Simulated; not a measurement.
# Mg_Al in AlN (F-43m), charge −1, part 2 of 2

Aim: the structure, spin and electronic states of Mg_Al in AlN (F-43m) with charge −1. The model is a cell of 54 host atoms with 1 Al taken out and 1 Mg put in.

Plane-wave PAW DFT, r2SCAN; relaxation and single points of a defect supercell at fixed charge in a uniform background.

So far: Set-up; Relaxing the atoms, r2SCAN.

**3. Single point**

Level of this step: plane-wave PAW DFT, r2SCAN; single point of a charged defect supercell on the structure relaxed with r2SCAN; PAW set soft_1.

Defect states can disperse in a cell of this size, so the energy is taken again at a 2×2×2 shifted mesh, on the relaxed structure. This run also reports how far each state near the gap is spread.

The sampling is now a 2×2×2 shifted mesh.

qm1.point/input.yaml

```yaml
crystal:
  checkpoint: "../qm1.relax.run"
  host: checkpoint
total_charge: -1
basis:
  ecutwfc: 500
  xc_grid: 2
hamiltonian:
  xc: r2scan
  pseudopotentials: { kind: paw, paw: { folder: soft_1 } }
kpoints:
  mp_grid: { grid: [2, 2, 2], shift: [0.5, 0.5, 0.5] }
scf:
  occupations: { method: fermi_dirac, width: 0.01 }
  max_iter: 60
output:
  forces: true
  eigenvalues: true
  charged_corrections:
    epsilon: 4.64
    static_epsilon: 8.51
    defect_position: [0.333333, 0.666667, 0.666667]
  eigenstates: { localisation: true }
  populations: true
  band_densities: [{ bands: [v1, v1] }, { bands: [c1, c1] }]
  write_density: true
  write_potential: true
  volumetric_format: npy
  elf: true
checkpoint:
  read: "../qm1.relax.run"
  write: "../qm1.point.run"
  compress: false
  write_wavefunctions: false
  write_every: 100000
```

Started as:

```
dft run input.yaml --threads 4 --pin off --max-ram 7536MiB --backend cpu --events-out ev --progress --plain --runs-dir out
```

Numbers of over 12 decimals in the logs are rounded to 6 here.

What it wrote:

```text
[...]
crystal.checkpoint: the structure is that of <dir>, a `relax` run, at its step 5: its result, under r2scan at a charge of -1 e; 54 atoms read, 0 with a starting moment; crystal.structure_sha256 for this input is
[...]
Crystal: 54 atoms, lattice volume = 563.102 Å³
Basis set: ecut = 500 eV, 14331 PW (Γ), exchange–correlation on 144×144×144 points (8 copies of the dense FFT grid, shifted against one another)
Bands: 166, of which v1, the nominal top of the filled ones, is band 112 counted from 1 (111 counted from 0)
Symmetry: 1 space group operations
[...]
k-points: 4 of 8 (time reversal used)
[...]
Stability of the state it starts from, as read at its close in the unpolarized treatment: not read negative (Ritz values of 1 − χ₀K, real part plus size of imaginary part, from 0.95 to 1.6, by its mixing steps under no symmetry)
[...]
SCF iter   7: F=-26443.066332 eV  HF=-26443.066332 eV  |F-HF|=3.64e-11  |Δ(HF+E_count)|=   5.58e-8  Δρ=1.01e-6  dr2=5.02e-9  dr2_τ=3.50e-10  ethr=4.46e-11  ⟨swp⟩=15.2  Hψ=4487  notcnv=0
SCF 1 converged in 7 iterations: F = -26443.066332 eV  dr2 = 5.02e-9
[...]
SCF converged after 7 iterations
Free energy (F): -26443.066332 eV
[...]
Internal energy: -26443.066332 eV  (E = F + TS)
E sigma→0 (E₀):  -26443.066332 eV
Fermi energy:    9.059477 eV
[...]
--- Forces (eV/Å), atoms counted from 1 ---
  atom   1  Al     0.03754514     0.04593082     0.04572110
  atom   2  N     -0.04379770    -0.03692449    -0.03939943
  [... 10 atoms left out ...]
  atom  13  Al     0.03475526     0.05615492     0.03278475
  [... 4 atoms left out ...]
  atom  18  N     -0.07249371    -0.00388856    -0.00383815
  [... 4 atoms left out ...]
  atom  23  Al     0.04480137     0.02126423     0.04570756
  [... 1 atom left out ...]
  atom  25  Al     0.05803099     0.03499300     0.03266630
  [... 4 atoms left out ...]
  atom  30  N     -0.00604163    -0.07130105    -0.00120151
  atom  31  Al     0.04252305     0.04385754     0.02050869
  [... 2 atoms left out ...]
  atom  34  N     -0.00273497    -0.00477697    -0.06689560
  atom  35  Mg     0.03591567     0.03905180     0.03804595
  atom  36  N     -0.09009951    -0.09388328    -0.09488932
  [... 16 atoms left out ...]
  atom  53  Al     0.01941847     0.04675345     0.04585991
  [... 1 atom left out ...]
  max |Σ_I F_I| component: 2.07e-2 eV/Å
--- Charged-cell corrections in eV (Makov–Payne, q = -1.000 e, ε = 4.640 of the electrons, 8.510 with the ions) ---
[...]
E_corr1          = +0.542727  (monopole, q²α_M/2εL)
  F Makov-Payne    = n/a  (the rows are of the electrons' constant alone; dft place-levels tells what screens the charge)
[...]
--- Band table (eV) ---
[...]
[... further k-points left out ...]
--- Löwdin populations: 54 sites ---
  site symbol       q [e]
     0     Al      1.9014
     1      N      6.0526
  [... 10 atoms left out ...]
    12     Al      1.9231
  [... 4 atoms left out ...]
    17      N      6.2041
  [... 4 atoms left out ...]
    22     Al      1.9228
  [... 1 atom left out ...]
    24     Al      1.9231
  [... 4 atoms left out ...]
    29      N      6.2041
    30     Al      1.9228
  [... 2 atoms left out ...]
    33      N      6.2041
    34     Mg      8.3690
    35      N      6.2030
  [... 16 atoms left out ...]
    52     Al      1.9228
  [... 1 atom left out ...]
  spilling = 0.008098 (of n_electrons = 224.000000)
--- Band densities, each state counted as filled ---
  window                                       electrons  max residual (eV)  cut levels
  bands: [v1, v1]                               2.000000            9.4e-10           1
  bands: [c1, c1]                               2.000000             1.4e-4           0
```

It took 48 s on 4 threads of Arm Neoverse V1, shared host; peak memory 2.5 GiB.

Under r2SCAN at a 2×2×2 shifted mesh the largest force component on this structure is 0.09 eV/Å.

States next to the filling edge at the first k-point, on the run's own zero (eigenstates.tsv). The participation number counts the atoms that a state is spread over, of 54; bands count from 0.

```
spin  band  energy (eV)  occupation  participation  largest share on  share
both   106        6.397        2.00           25.6               N36   0.09
both   107        6.530        2.00           29.1                N6   0.05
both   108        6.530        2.00           29.1               N48   0.05
both   109        6.774        2.00            4.7               N36   0.43
both   110        7.053        2.00            6.1               N34   0.31
both   111        7.054        2.00            6.1               N18   0.34
both   112       11.801        0.00           49.7              Al37   0.03
both   113       11.849        0.00           49.7               Al7   0.03
both   114       11.849        0.00           49.7               Al3   0.03
both   115       12.036        0.00           53.1               N38   0.02
both   116       12.617        0.00           48.9              Al17   0.03
```

Under r2SCAN at the first k-point of a 2×2×2 shifted mesh, the highest filled state is spread over 6 of 54 atoms, and the lowest empty one, 4.75 eV above it, is spread over 50 of 54 atoms.

Löwdin populations of the atoms near the centre, and their excess over far atoms of the same element, which can also hold differences between inequivalent host sites (the log counts sites from 0):

```csv
atom,distance from the centre (Å),electrons,excess
Mg35,0.01,8.369,-
N30,2.01,6.204,0.146
N18,2.01,6.204,0.146
N36,2.01,6.203,0.144
N34,2.02,6.204,0.146
Al31,3.08,1.923,0.023
Al25,3.08,1.923,0.023
Al13,3.08,1.923,0.023
```

Smooth density of the highest filled band in the ac plane at fractional y = 0.667, through the centre, with atoms of Al and Mg within 0.45 Å of it.

Values in units of 1e-2 Å⁻³, 13 rows by 16 columns, each cell a mean:
```
0.2 0.1 0.1 0.0 0.0 0.1 0.1 0.1 0.1 0.0 0.0 0.0 0.1 0.2 0.1 0.2
1.2 0.7 0.7 0.2 0.0 0.2 0.5 0.3 0.1 0.0 0.1 0.2 0.2 0.1 0.1 0.8
1.1 2.6 5.6 2.0 0.2 0.1 0.4 0.9 0.4 0.1 0.2 0.4 0.5 0.6 0.1 0.5
0.1 1.3 6.4 4.2 0.8 0.9 0.1 0.3 0.5 0.2 0.1 0.1 0.1 0.7 0.5 0.1
0.0 0.2 1.1 1.4 0.5 0.9 0.7 0.1 0.1 0.1 0.0 0.0 0.0 0.1 0.2 0.0
0.1 0.0 0.1 0.1 0.3 1.6 2.5 1.2 0.2 0.0 0.0 0.0 0.0 0.0 0.0 0.0
0.1 0.1 0.0 0.0 0.3 2.1 7.0 5.6 1.2 0.2 0.0 0.0 0.1 0.0 0.0 0.0
0.0 0.0 0.1 0.1 0.1 0.4 1.6 2.8 1.1 0.3 0.0 0.0 0.1 0.1 0.0 0.0
0.0 0.0 0.0 0.1 0.0 0.0 0.2 0.9 1.4 0.7 0.0 0.0 0.0 0.0 0.0 0.0
0.0 0.0 0.0 0.0 0.0 0.2 0.2 0.2 0.4 0.2 0.2 0.5 0.2 0.0 0.0 0.0
0.1 0.1 0.0 0.0 0.0 0.2 0.8 0.5 0.1 0.0 0.4 1.6 1.0 0.1 0.0 0.0
0.1 0.1 0.1 0.0 0.0 0.0 0.2 0.6 0.2 0.1 0.2 0.5 0.8 1.1 0.5 0.0
0.0 0.0 0.0 0.0 0.0 0.0 0.1 0.3 0.3 0.1 0.0 0.0 0.4 1.4 0.9 0.1
```
Columns run along a (9.3 Å), rows up along c (9.3 Å). Atoms in or near the plane, at fractional coordinates: Al at (0.00, 0.00), Al at (0.00, 0.33), Al at (0.00, 0.67), Al at (0.33, 0.00), Al at (0.33, 0.33), Mg at (0.33, 0.67), Al at (0.67, 0.00), Al at (0.67, 0.33), Al at (0.67, 0.67).

Smooth density of the lowest empty band in the ac plane at fractional y = 0.667, through the centre, with atoms of Al and Mg within 0.45 Å of it.

Ten steps, logarithmic in the rise over the least value, from '_' (0.02 × 1e-2 Å⁻³) to '@' (1.03 × 1e-2 Å⁻³), each cell a mean:
```
..==%%%%@@@@@@%%++..==##%%%%%%%%##==::**%%%%%%%%##++
++++##@@@@@@@@@@%%++==##%%%%@@@@%%##++**%%%%%%%%%%##
**++##%%%%@@@@@@%%##++++##%%%%@@%%%%****##%%%%%%%%##
**++++####%%%%%%%%##++==**##%%%%%%%%******##%%%%%%##
**++++++**########****++==++##%%%%##**++++**##%%%%##
++==++++====++**++++++**++==++**##**++++++++++**####
--==******==--==::==--++****++========**####**++====
__++##%%%%##**++==**--++**######==__--##%%%%%%%%**::
::++%%@@@@@@%%**__++::**##%%%%%%##==--##@@@@@@@@%%##
**++%%@@@@@@@@%%##++--**##%%@@@@@@##++##@@@@@@@@@@%%
##++**%%@@@@@@@@%%**--++##%%@@@@@@%%****%%@@@@@@@@%%
##++++##%%@@@@@@%%##++==**%%%%@@@@%%##++**%%@@@@@@%%
##**++**##%%@@@@@@##**++**##%%@@@@%%##**++**##%%%%%%
**++++**++**%%%%%%##**++++**##%%%%##**++++++++######
====++**++++++****++====++++++++++++====++****++++++
__--**########++....==++******++::__::**##%%%%##**::
::==##%%%%%%%%%%**..==##########**----##%%@@@@@@%%**
**==##%%@@@@@@@@%%++==##%%%%%%%%##**==##@@@@@@@@@@%%
##++**%%@@@@@@@@@@##++**##%%%%%%%%##++**%%@@@@@@@@@@
%%**++**%%@@@@@@@@%%**++##%%%%%%%%##**++**%%@@@@@@@@
%%**++++##%%@@@@@@%%**++**##%%%%%%####**++##%%@@@@@@
##++++++++**%%%%%%##**++++****######******++**##%%%%
====++******++++++++++++******++====++******++++++++
__==####%%%%##++..__==**######**--__--**######**++..
```
Columns run along a (9.3 Å), rows up along c (9.3 Å). Atoms in or near the plane, at fractional coordinates: Al at (0.00, 0.00), Al at (0.00, 0.33), Al at (0.00, 0.67), Al at (0.33, 0.00), Al at (0.33, 0.33), Mg at (0.33, 0.67), Al at (0.67, 0.00), Al at (0.67, 0.33), Al at (0.67, 0.67).

ELF in the ac plane at fractional y = 0.667, through the centre, with atoms of Al and Mg within 0.45 Å of it. It is the smooth field of the valence electrons, not physical close to the nuclei.

Values, 13 rows by 16 columns, each cell a mean:
```
0.12 0.15 0.28 0.29 0.13 0.10 0.12 0.24 0.28 0.19 0.09 0.11 0.20 0.28 0.23 0.11
0.72 0.73 0.47 0.13 0.17 0.59 0.75 0.64 0.30 0.12 0.46 0.74 0.68 0.34 0.11 0.40
0.75 0.80 0.79 0.37 0.07 0.41 0.78 0.79 0.72 0.30 0.40 0.78 0.79 0.76 0.38 0.32
0.35 0.75 0.79 0.38 0.23 0.22 0.36 0.74 0.80 0.42 0.08 0.52 0.79 0.80 0.65 0.06
0.05 0.20 0.46 0.29 0.16 0.22 0.25 0.22 0.46 0.27 0.05 0.06 0.32 0.48 0.41 0.06
0.55 0.55 0.30 0.10 0.09 0.20 0.21 0.17 0.11 0.11 0.37 0.58 0.49 0.21 0.09 0.25
0.74 0.81 0.74 0.41 0.19 0.61 0.77 0.76 0.55 0.19 0.48 0.79 0.80 0.67 0.27 0.31
0.55 0.81 0.80 0.76 0.20 0.34 0.77 0.79 0.80 0.38 0.19 0.70 0.80 0.81 0.63 0.10
0.09 0.41 0.64 0.63 0.17 0.07 0.27 0.65 0.70 0.39 0.05 0.14 0.53 0.65 0.55 0.05
0.30 0.31 0.21 0.15 0.14 0.26 0.30 0.25 0.22 0.16 0.19 0.31 0.28 0.19 0.14 0.17
0.74 0.81 0.65 0.25 0.20 0.64 0.81 0.72 0.37 0.13 0.48 0.79 0.79 0.53 0.16 0.33
0.68 0.80 0.80 0.69 0.20 0.51 0.80 0.79 0.77 0.33 0.32 0.76 0.79 0.80 0.54 0.18
0.19 0.64 0.75 0.74 0.19 0.10 0.48 0.74 0.76 0.41 0.06 0.32 0.72 0.76 0.62 0.05
```
Columns run along a (9.3 Å), rows up along c (9.3 Å). Atoms in or near the plane, at fractional coordinates: Al at (0.00, 0.00), Al at (0.00, 0.33), Al at (0.00, 0.67), Al at (0.33, 0.00), Al at (0.33, 0.33), Mg at (0.33, 0.67), Al at (0.67, 0.00), Al at (0.67, 0.33), Al at (0.67, 0.67).

From the caveats of place-levels on the r2SCAN run of this state at a 2×2×2 shifted mesh, each cut to its opening words:

- charge −1: it parts from the run at its places by a charge that spreads by about 1.5 Å along one vector (1.3 Å or more is wide), by its potential at epsilon 4.64, taken [...]
- charge −1: its alignment with the host at atomic sites is doubtful: the mean over the far sites moves by +0.1824 eV from their farther parts to their nearer, more than [...]

**4. Outcome**

```json
{
 "charge": "−1",
 "total moment": "none, the run has no spin polarisation",
 "energy gained in the first finished relaxation of this state as set up": "1.84 eV, from the randomly displaced start",
 "largest displacement from the ideal sites": "0.12 Å",
 "neighbours of Mg35": "N 2.01, N 2.01, N 2.01, N 2.02, Al 3.09, Al 3.09, Al 3.09, Al 3.09, Al 3.09, Al 3.09, Al 3.09, Al 3.09, Al 3.09, Al 3.09 Å",
 "move of Mg35 off its site": "0.00 Å",
 "highest filled state at the first k-point": "spread over 6 of 54 atoms",
 "lowest empty state at the first k-point": "4.75 eV above it, spread over 50 of 54 atoms"
}
```

At charge −1 the cell relaxes by 1.84 eV from its start (a figure that depends in part on that start) in its first finished relaxation; after the last one (r2SCAN) atoms stand up to 0.12 Å from the ideal sites; at the first k-point the highest filled state is spread over 6 of 54 atoms and the lowest empty one lies 4.75 eV above it. place-levels (r2SCAN) holds charge −1 at 0 μB, and puts (0/−1) at 0.56 eV above the valence top, with a gap of 3.92 eV. The energy fell by 1.844 eV from the randomly displaced start; against the sites as typed, N36 ends farthest off, by 0.12 Å, once the mean shift is taken out. Against a neutral run at the same places, place-levels reads the difference in charge as wide (1.51 Å where it is widest against the cell, wide from 1.31 Å); the carrier so read can be that of either run. Limits: r2SCAN makes the gap too small and tends to spread out bound carriers.

[Logs are printed without paths, hosts, clocks, repeated set-up lines and the standing remarks that a program may print on its own settings, such as how far it seeks lower states.]

[Hosts, paths, dates, database ids (printed as entryN), source tags and the programs' standing remarks are cut or masked in the printed files.]

[A defect's name tells the site on which it was built; relaxed atoms can leave that site.]

[For some hosts the program warned that the k-mesh of the response run may be too coarse for force constants and the static dielectric constant; such warnings are not shown here.]
